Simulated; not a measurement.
# Preparing AlClO (Pmmn) as a host crystal, part 3 of 3

Aim: the runs on the perfect crystal AlClO (Pmmn) that a defect calculation needs first.

Plane-wave PAW DFT, PBEsol; single point of the host's primitive cell on a dense mesh (the session's first sound run).

So far: The starting structure; Primitive cell on a dense mesh; Self-consistent run; Defect free supercell relaxed from its symmetric sites.

**5. Defect free supercell relaxed from displaced atoms**

This step: plane-wave PAW DFT, PBEsol; relaxation of the defect-free supercell from random displacements, a test of the host's stability.

Contents of pristine.rattled/input.yaml:

```yaml
crystal:
  lattice:
    - [6.2777024463, 7.2757341181, 0.0]
    - [-6.2777024463, 7.2757341181, 0.0]
    - [0.0, 0.0, 16.574953989]
  atoms:
    - { symbol: Al, position: [0.125, 0.375, 0.4503539828] }
    - { symbol: Al, position: [0.375, 0.125, 0.4503539828] }
    - { symbol: Al, position: [0.125, 0.125, 0.0496460172] }
    - { symbol: Al, position: [0.375, 0.375, 0.0496460172] }
    - { symbol: Cl, position: [0.0, 0.0, 0.3491807591] }
    - { symbol: Cl, position: [0.25, 0.25, 0.3491807591] }
    - { symbol: Cl, position: [0.0, 0.25, 0.1508192409] }
    - { symbol: Cl, position: [0.25, 0.0, 0.1508192409] }
    - { symbol: O, position: [0.0, 0.25, 0.4766156332] }
    - { symbol: O, position: [0.25, 0.0, 0.4766156332] }
    - { symbol: O, position: [0.0, 0.0, 0.0233843668] }
    - { symbol: O, position: [0.25, 0.25, 0.0233843668] }
    - { symbol: Al, position: [0.125, 0.375, 0.9503539828] }
    - { symbol: Al, position: [0.375, 0.125, 0.9503539828] }
    - { symbol: Al, position: [0.125, 0.125, 0.5496460172] }
    - { symbol: Al, position: [0.375, 0.375, 0.5496460172] }
    - { symbol: Cl, position: [0.0, 0.0, 0.8491807591] }
    - { symbol: Cl, position: [0.25, 0.25, 0.8491807591] }
    - { symbol: Cl, position: [0.0, 0.25, 0.6508192409] }
    - { symbol: Cl, position: [0.25, 0.0, 0.6508192409] }
    - { symbol: O, position: [0.0, 0.25, 0.9766156332] }
    - { symbol: O, position: [0.25, 0.0, 0.9766156332] }
    - { symbol: O, position: [0.0, 0.0, 0.5233843668] }
    - { symbol: O, position: [0.25, 0.25, 0.5233843668] }
    - { symbol: Al, position: [0.125, 0.875, 0.4503539828] }
    - { symbol: Al, position: [0.375, 0.625, 0.4503539828] }
    - { symbol: Al, position: [0.125, 0.625, 0.0496460172] }
    - { symbol: Al, position: [0.375, 0.875, 0.0496460172] }
    - { symbol: Cl, position: [0.0, 0.5, 0.3491807591] }
    - { symbol: Cl, position: [0.25, 0.75, 0.3491807591] }
[... 60 atom lines left out ...]
    - { symbol: Cl, position: [0.5, 0.75, 0.6508192409] }
    - { symbol: Cl, position: [0.75, 0.5, 0.6508192409] }
    - { symbol: O, position: [0.5, 0.75, 0.9766156332] }
    - { symbol: O, position: [0.75, 0.5, 0.9766156332] }
    - { symbol: O, position: [0.5, 0.5, 0.5233843668] }
    - { symbol: O, position: [0.75, 0.75, 0.5233843668] }
basis:
  ecutwfc: 420
  xc_grid: 2
hamiltonian:
  xc: pbesol
kpoints:
  mp_grid: { grid: [1, 1, 1] }
scf:
  occupations: { method: fermi_dirac, width: 0.01 }
  max_iter: 80
output:
  forces: true
relax:
  f_tol: 0.01
  max_steps: 120
  random_displacement: { amplitude: 0.08, seed: 57 }
checkpoint:
  write: "../pristine.rattled.run"
  compress: false
  write_wavefunctions: false
  write_every: 100000
```

Started as:

```console
dft run input.yaml --threads 4 --pin off --max-ram 7536MiB --backend cpu --events-out ev --progress --plain --runs-dir out
```

Numbers of over 12 decimals in the logs are rounded to 6 here.

What it wrote:

```text
[...]
Crystal: 96 atoms, lattice volume = 1514.119 Å³
Basis set: ecut = 420 eV, 29527 PW (Γ), exchange–correlation on 144×144×240 points (8 copies of the dense FFT grid, shifted against one another)
Bands: 352, of which v1, the nominal top of the filled ones, is band 256 counted from 1 (255 counted from 0)
Symmetry: 1 space group operations
k-points: 1
[...]
SCF iter   1: F=—  HF=-68822.786708 eV  |F-HF|=—  |Δ(HF+E_count)|=         —  Δρ=9.19e-3  dr2=1.08e0  ethr=1.77e-3  ⟨swp⟩=7.0  Hψ=1665  notcnv=0  defer=44
[...]
SCF iter   7: F=-68822.469046 eV  HF=-68822.469045 eV  |F-HF|=4.29e-7  |Δ(HF+E_count)|=   1.71e-5  Δρ=9.85e-6  dr2=1.76e-6  ethr=4.88e-10  ⟨swp⟩=5.0  Hψ=1127  notcnv=0
SCF 1 converged in 7 iterations: F = -68822.469046 eV  dr2 = 1.76e-6
[...]
relax step   1: F+E_penalty+E_count = -68822.46904575 eV  Δ(F+E_penalty+E_count) = +0.000e0 eV  max|allowed force component| = 3.450e0 eV/Å  Δτ_max = 0.0000 Å  (7 SCF iters, dr2 threshold 2.50e-6 eV, accepted)
[...]
relax step   2: F+E_penalty+E_count = -68825.53533918 eV  Δ(F+E_penalty+E_count) = -3.066e0 eV  max|allowed force component| = 1.939e0 eV/Å  Δτ_max = 0.1245 Å  (6 SCF iters, dr2 threshold 1.00e-4 eV, accepted)
relax step   3: F+E_penalty+E_count = -68826.86416360 eV  Δ(F+E_penalty+E_count) = -1.329e0 eV  max|allowed force component| = 4.770e-2 eV/Å  Δτ_max = 0.0890 Å  (6 SCF iters, dr2 threshold 1.00e-4 eV, accepted)
relax step   4: F+E_penalty+E_count = -68826.86417903 eV  Δ(F+E_penalty+E_count) = -1.543e-5 eV  max|allowed force component| = 4.805e-2 eV/Å  Δτ_max = 0.0000 Å  (5 SCF iters, accepted)
relax step   5: F+E_penalty+E_count = -68826.86801382 eV  Δ(F+E_penalty+E_count) = -3.835e-3 eV  max|allowed force component| = 5.828e-3 eV/Å  Δτ_max = 0.0118 Å  (6 SCF iters, dr2 threshold 1.44e-7 eV, accepted)
iter 1 solved again at ethr=1.75e-11 eV; its pass at ethr=3.10e-3 eV (dr2=8.94e-8 eV) is discarded
[...]
SCF iter   3: F=-68826.868014 eV  HF=-68826.868014 eV  |F-HF|=8.16e-9  |Δ(HF+E_count)|=   1.31e-8  Δρ=6.33e-7  dr2=1.20e-8  ethr=6.07e-12  ⟨swp⟩=1.0  Hψ=951  notcnv=0
SCF 6 converged in 3 iterations: F = -68826.868014 eV  dr2 = 1.20e-8
relax step   6: F+E_penalty+E_count = -68826.86801385 eV  Δ(F+E_penalty+E_count) = -2.822e-8 eV  max|allowed force component| = 5.858e-3 eV/Å  Δτ_max = 0.0000 Å  (3 SCF iters, accepted)
SCF converged after 3 iterations
Free energy (F): -68826.868014 eV
[...]
Internal energy: -68826.868014 eV  (E = F + TS)
E sigma→0 (E₀):  -68826.868014 eV
Fermi energy:    5.908318 eV
[...]
--- Forces (eV/Å), atoms counted from 1 ---
  atom   1  Al    -0.00026072    -0.00070669     0.00226782
  atom   2  Al     0.00125105    -0.00067084     0.00294202
  atom   3  Al     0.00032344    -0.00015974    -0.00185417
  atom   4  Al    -0.00015166    -0.00127698    -0.00235149
  atom   5  Cl     0.00021736     0.00034290    -0.00246219
  atom   6  Cl     0.00045743     0.00041156    -0.00226920
  atom   7  Cl     0.00030713    -0.00024010     0.00032377
  atom   8  Cl    -0.00012642     0.00064166    -0.00041748
  atom   9  O     -0.00082100     0.00005994    -0.00235621
  atom  10  O      0.00002084    -0.00010213    -0.00315356
  atom  11  O      0.00050099     0.00054327     0.00133230
  atom  12  O      0.00173014     0.00032964     0.00141579
  atom  13  Al    -0.00097838     0.00003111    -0.00310745
  atom  14  Al     0.00161216    -0.00048141    -0.00226921
  atom  15  Al    -0.00030445    -0.00021625     0.00567673
  atom  16  Al    -0.00049261     0.00132661     0.00346661
  atom  17  Cl    -0.00045186    -0.00019587     0.00083161
  atom  18  Cl    -0.00065993     0.00063360     0.00078491
  atom  19  Cl    -0.00004668    -0.00075456    -0.00204965
  atom  20  Cl     0.00007351     0.00142074    -0.00146355
  atom  21  O     -0.00031122     0.00014141     0.00078256
  atom  22  O     -0.00012787    -0.00069545     0.00125876
  atom  23  O      0.00000186    -0.00015913    -0.00354873
  atom  24  O     -0.00114965     0.00100387    -0.00352937
  atom  25  Al     0.00078390    -0.00027474     0.00523956
  atom  26  Al    -0.00208892     0.00088387     0.00265249
  atom  27  Al    -0.00123778     0.00114256    -0.00043115
  atom  28  Al    -0.00053280     0.00087878    -0.00328570
  atom  29  Cl     0.00017011    -0.00080114    -0.00173643
  atom  30  Cl     0.00017168    -0.00016524    -0.00146187
  atom  31  Cl    -0.00007706    -0.00004314     0.00059696
  atom  32  Cl     0.00090465    -0.00059821     0.00091538
  atom  33  O     -0.00171610    -0.00019390    -0.00162344
  atom  34  O     -0.00049803    -0.00080965    -0.00202314
  atom  35  O      0.00087600    -0.00023065     0.00165532
  atom  36  O      0.00118720     0.00018104     0.00144624
  atom  37  Al     0.00019534    -0.00008161    -0.00193506
  atom  38  Al    -0.00267632    -0.00044514    -0.00032179
  atom  39  Al    -0.00068166     0.00134854     0.00237487
  atom  40  Al     0.00069973     0.00056107     0.00279778
[...]
atom  85  Al    -0.00155841     0.00078910    -0.00286557
  atom  86  Al    -0.00036838     0.00166366    -0.00029801
  atom  87  Al    -0.00096042     0.00059071     0.00462384
  atom  88  Al    -0.00059598     0.00106798     0.00292524
  atom  89  Cl     0.00000609    -0.00041142     0.00043770
  atom  90  Cl     0.00041335    -0.00070697     0.00166482
  atom  91  Cl     0.00038818     0.00052186    -0.00071735
  atom  92  Cl     0.00119724     0.00054244    -0.00149687
  atom  93  O      0.00129134     0.00021679     0.00154967
  atom  94  O      0.00029964    -0.00105802     0.00193979
  atom  95  O     -0.00116732    -0.00152015    -0.00263185
  atom  96  O     -0.00052550    -0.00077114    -0.00167425
  max |Σ_I F_I| component: 5.85e-5 eV/Å
--- Relaxed structure (6 steps of the walk, 6 accepted, 0 SCFs on fresh bases) ---
  F+E_penalty+E_count = -68826.86801385 eV   max|allowed force component| = 5.858e-3 eV/Å
  atoms:
    - { symbol: Al, position: [0.125697, 0.374738, 0.450804] }
    - { symbol: Al, position: [0.375671, 0.124737, 0.450807] }
    - { symbol: Al, position: [0.123763, 0.125596, 0.049889] }
    - { symbol: Al, position: [0.373781, 0.375623, 0.049873] }
    - { symbol: Cl, position: [0.000652, -0.000259, 0.349593] }
    - { symbol: Cl, position: [0.250657, 0.249742, 0.349603] }
    - { symbol: Cl, position: [-0.001228, 0.250618, 0.151085] }
    - { symbol: Cl, position: [0.248759, 0.000561, 0.151106] }
    - { symbol: O, position: [0.000697, 0.249728, 0.477017] }
    - { symbol: O, position: [0.250666, -0.000269, 0.477032] }
    - { symbol: O, position: [-0.001235, 0.000588, 0.023648] }
    - { symbol: O, position: [0.248750, 0.250629, 0.023665] }
    - { symbol: Al, position: [0.123786, 0.375574, 0.950462] }
    - { symbol: Al, position: [0.373765, 0.125608, 0.950477] }
    - { symbol: Al, position: [0.125669, 0.124726, 0.550205] }
    - { symbol: Al, position: [0.375692, 0.374714, 0.550218] }
    - { symbol: Cl, position: [-0.001179, 0.000604, 0.849236] }
    - { symbol: Cl, position: [0.248777, 0.250554, 0.849248] }
    - { symbol: Cl, position: [0.000701, 0.249787, 0.651429] }
    - { symbol: Cl, position: [0.250581, -0.000333, 0.651439] }
    - { symbol: O, position: [-0.001230, 0.250585, 0.976676] }
    - { symbol: O, position: [0.248772, 0.000618, 0.976693] }
    - { symbol: O, position: [0.000662, -0.000263, 0.524004] }
    - { symbol: O, position: [0.250698, 0.249707, 0.524017] }
    - { symbol: Al, position: [0.125678, 0.874734, 0.450784] }
    - { symbol: Al, position: [0.375699, 0.624719, 0.450803] }
    - { symbol: Al, position: [0.123776, 0.625591, 0.049834] }
    - { symbol: Al, position: [0.373774, 0.875589, 0.049887] }
    - { symbol: Cl, position: [0.000705, 0.499777, 0.349591] }
    - { symbol: Cl, position: [0.250676, 0.749743, 0.349592] }
    - { symbol: Cl, position: [-0.001224, 0.750572, 0.151059] }
    - { symbol: Cl, position: [0.248793, 0.500650, 0.151067] }
    - { symbol: O, position: [0.000705, 0.749725, 0.477023] }
    - { symbol: O, position: [0.250720, 0.499708, 0.477027] }
    - { symbol: O, position: [-0.001228, 0.500601, 0.023622] }
    - { symbol: O, position: [0.248765, 0.750611, 0.023636] }
    - { symbol: Al, position: [0.123787, 0.875607, 0.950457] }
    - { symbol: Al, position: [0.373803, 0.625595, 0.950432] }
    - { symbol: Al, position: [0.125687, 0.624727, 0.550217] }
    - { symbol: Al, position: [0.375662, 0.874733, 0.550221] }
    - { symbol: Cl, position: [-0.001230, 0.500517, 0.849221] }
    - { symbol: Cl, position: [0.248831, 0.750640, 0.849236] }
    - { symbol: Cl, position: [0.000639, 0.749717, 0.651434] }
    - { symbol: Cl, position: [0.250668, 0.499735, 0.651429] }
    - { symbol: O, position: [-0.001223, 0.750590, 0.976637] }
    - { symbol: O, position: [0.248774, 0.500610, 0.976656] }
    - { symbol: O, position: [0.000706, 0.499723, 0.523993] }
    - { symbol: O, position: [0.250696, 0.749712, 0.523997] }
    - { symbol: Al, position: [0.625679, 0.374755, 0.450804] }
    - { symbol: Al, position: [0.875677, 0.124749, 0.450788] }
    - { symbol: Al, position: [0.623787, 0.125618, 0.049879] }
    - { symbol: Al, position: [0.873771, 0.375618, 0.049853] }
    - { symbol: Cl, position: [0.500619, -0.000274, 0.349596] }
    - { symbol: Cl, position: [0.750654, 0.249761, 0.349591] }
    - { symbol: Cl, position: [0.498799, 0.250643, 0.151084] }
    - { symbol: Cl, position: [0.748771, 0.000566, 0.151080] }
    - { symbol: O, position: [0.500698, 0.249730, 0.477018] }
    - { symbol: O, position: [0.750660, -0.000238, 0.477024] }
    - { symbol: O, position: [0.498770, 0.000611, 0.023670] }
    - { symbol: O, position: [0.748755, 0.250632, 0.023646] }
    - { symbol: Al, position: [0.623763, 0.375591, 0.950440] }
    - { symbol: Al, position: [0.873779, 0.125592, 0.950446] }
    - { symbol: Al, position: [0.625676, 0.124743, 0.550197] }
    - { symbol: Al, position: [0.875694, 0.374754, 0.550197] }
    - { symbol: Cl, position: [0.498780, 0.000610, 0.849257] }
    - { symbol: Cl, position: [0.748772, 0.250544, 0.849232] }
    - { symbol: Cl, position: [0.500664, 0.249696, 0.651433] }
    - { symbol: Cl, position: [0.750652, -0.000291, 0.651432] }
    - { symbol: O, position: [0.498749, 0.250612, 0.976669] }
    - { symbol: O, position: [0.748756, 0.000631, 0.976673] }
    - { symbol: O, position: [0.500669, -0.000265, 0.524008] }
    - { symbol: O, position: [0.750697, 0.249751, 0.524008] }
    - { symbol: Al, position: [0.625679, 0.874735, 0.450795] }
    - { symbol: Al, position: [0.875692, 0.624763, 0.450782] }
    - { symbol: Al, position: [0.623799, 0.625591, 0.049847] }
    - { symbol: Al, position: [0.873776, 0.875577, 0.049861] }
    - { symbol: Cl, position: [0.500718, 0.499809, 0.349585] }
    - { symbol: Cl, position: [0.750720, 0.749825, 0.349575] }
    - { symbol: Cl, position: [0.498790, 0.750537, 0.151068] }
    - { symbol: Cl, position: [0.748824, 0.500636, 0.151053] }
    - { symbol: O, position: [0.500688, 0.749731, 0.477032] }
    - { symbol: O, position: [0.750703, 0.499754, 0.477017] }
    - { symbol: O, position: [0.498784, 0.500605, 0.023627] }
    - { symbol: O, position: [0.748774, 0.750613, 0.023621] }
    - { symbol: Al, position: [0.623776, 0.875606, 0.950460] }
    - { symbol: Al, position: [0.873777, 0.625591, 0.950404] }
    - { symbol: Al, position: [0.625695, 0.624739, 0.550205] }
    - { symbol: Al, position: [0.875677, 0.874738, 0.550217] }
    - { symbol: Cl, position: [0.498807, 0.500597, 0.849218] }
    - { symbol: Cl, position: [0.748810, 0.750653, 0.849210] }
    - { symbol: Cl, position: [0.500657, 0.749733, 0.651429] }
    - { symbol: Cl, position: [0.750650, 0.499748, 0.651426] }
    - { symbol: O, position: [0.498772, 0.750612, 0.976662] }
    - { symbol: O, position: [0.748773, 0.500612, 0.976636] }
    - { symbol: O, position: [0.500715, 0.499715, 0.524006] }
    - { symbol: O, position: [0.750695, 0.749743, 0.523987] }
```

The job ended after 31 s (4 threads of Intel Xeon Platinum 8488C (Sapphire Rapids), shared host; peak memory 1.9 GiB).

Relaxation path:

| step | energy less that of the first step (eV) | largest force component (eV/Å) |
| --- | --- | --- |
| 1 | 0.0000 | 3.4497 |
| 2 | -3.0663 | 1.9386 |
| 3 | -4.3951 | 0.0477 |
| 4 | -4.3951 | 0.0481 |
| 5 | -4.3990 | 0.0058 |
| 6 | -4.3990 | 0.0059 |

The atoms that moved most (Å, from the sites as typed, ahead of the random displacement, the mean shift of all atoms taken out):

| atom | dx | dy | dz | length |
| --- | --- | --- | --- | --- |
| O95 | 0.009 | 0.004 | 0.005 | 0.011 |
| O24 | 0.009 | 0.004 | 0.005 | 0.011 |
| O94 | -0.009 | -0.004 | -0.005 | 0.011 |
| O69 | -0.009 | -0.004 | -0.005 | 0.011 |
| O47 | 0.009 | 0.004 | 0.005 | 0.011 |
| O45 | -0.009 | -0.004 | -0.005 | 0.011 |
| O70 | -0.009 | -0.004 | -0.005 | 0.011 |
| O48 | 0.009 | 0.004 | 0.005 | 0.011 |

The relaxation ends 46 meV an atom lower than the displaced start, with a largest force component of 0.0059 eV/Å.

**6. Outcome**

| Quantity | Value |
| --- | --- |
| supercell relaxed in its symmetry less the displaced and relaxed one | 0.000 eV |
| energy an atom at the zone centre alone less that on the dense mesh | 0.003 eV |

In words: Step 5: The energy fell by 4.399 eV from the randomly displaced start; against the sites as typed, O95 ends farthest off, by 0.01 Å, once the mean shift is taken out. The displaced cell ends within 0.01 eV of the symmetric one relaxed in its symmetry, so no lower structure shows in this supercell. All at zero temperature.

[Logs are printed without paths, hosts, clocks, repeated set-up lines and the standing remarks that a program may print on its own settings, such as how far it seeks lower states.]

[Hosts, paths, dates, database ids (printed as entryN), source tags and the programs' standing remarks are cut or masked in the printed files.]

[Runs of the host that timed out are not shown.]

[For some hosts the program warned that the k-mesh of the response run may be too coarse for force constants and the static dielectric constant; such warnings are not always shown.]
